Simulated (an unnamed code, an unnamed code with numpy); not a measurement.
# Th2TeN2: Seebeck coefficient, 200 K against p-type doping, fitted and tested on a withheld row

System: Th2TeN2, 2 Th, 1 Te and 2 N in the cell, space group I4/mmm. Cell as run: a = 7.122, b = 7.122, c = 7.122 Å, angles 146.6, 146.6, 48.0°, 5 atoms. From the study “Carriers in Th2TeN2”.

Method: DFT PBEsol, scalar-relativistic, plane waves, PAW (unnamed code). Settings shared by all rows: cutoff 420 eV, Gaussian occupations. At 300 K and 1e18 cm⁻³ the electrons give a Lorenz number of 3.26e-8 V²/K², against 1.86e-8 for one parabolic band: non-parabolic or further bands raise it, and so does an edge that the interpolation resolves poorly, so the value is rough. Semilocal functionals usually give gaps that are too small, and light masses that are too light along with them. Spin–orbit coupling is left out, which can shift and split bands of the heavier elements. The cell is held at the given size, where this functional leaves a pressure of -2.1 GPa; gaps, masses and elastic constants belong to that cell.

Boltzmann transport in rigid bands with a constant relaxation time, without phonon drag. Mean of the diagonal.

Computed values, one withheld:

| p-type doping (cm⁻³) | Seebeck coefficient, 200 K (μV/K) |
| --- | --- |
| 1.000e17 | 707.3 |
| 1.000e18 | ? |
| 3.000e18 | 414.6 |
| 1.000e19 | 312.0 |
| 3.000e19 | 221.0 |
| 1.000e20 | 131.1 |
| 3.000e20 | 67.3 |
| 1.000e21 | 28.0 |

Fit the rows given and predict the Seebeck coefficient, 200 K at p-type doping = 1.000e18 cm⁻³.

**Law.** For a non-degenerate semiconductor the Seebeck coefficient moves by (k/e) ln 10 = 198 μV/K for each decade of carriers, a straight line in log10 n. Only rows with |S| over 200 μV/K (a picked bound, near the onset of degeneracy) and past any maximum of |S| are used. In symbols, S = c0 + c1 log10 n, with Seebeck coefficient, 200 K in μV/K.

**Fit.** Least squares on 4 rows: the means are 18.4885 for log10 n and 413.725 for the value; the sums about the means are Sxx = 3.45453 and Sxy = -679.537. So c1 = Sxy/Sxx = -196.709 and c0 = 413.725 − c1 × 18.4885 = 4050.58.

| p-type doping (cm⁻³) | log10 n | computed | fit | computed − fit |
| --- | --- | --- | --- | --- |
| 1.000e17 | 17 | 707.3 | 706.53 | 0.77 |
| 3.000e18 | 18.477 | 414.6 | 415.99 | -1.39 |
| 1.000e19 | 19 | 312.0 | 313.11 | -1.11 |
| 3.000e19 | 19.477 | 221.0 | 219.28 | 1.72 |

The slope is -197 μV/K a decade, 99 % of the non-degenerate 198.

**Prediction.** At p-type doping = 1.000e18 cm⁻³, log10 n = 18, so the law predicts 509.82 μV/K. The computed value is 509.0 μV/K, 0.82 below the prediction (0.2 % of it). The row lies between fitted rows, so this is an interpolation. The miss is smaller than the rms residual of the fit, 1.30.

Wall times in the study that this comes from, which may hold more runs than are used here (unnamed code, PBEsol, Th2TeN2, 5 atoms, cutoff 420 eV), all on 4 threads of Arm Neoverse V2, shared host:

| run | k-mesh | dense mesh | runs | wall time |
| --- | --- | --- | --- | --- |
| SCF | 6×6×6 | – | 1 | 2.1 s |
| relaxation of atoms | 10×10×10 | – | 1 | 27 s |
| SCF, dense-mesh levels and bands, from a saved state | 10×10×10 | 12×12×12 | 1 | 10 s |
| SCF and states at listed k-points, from a saved state | 10×10×10 | – | 3 | 4.5 to 10 s each |

[Hosts, paths, dates, database ids (printed as entryN), source tags and the programs' standing remarks are cut or masked in the printed files.]
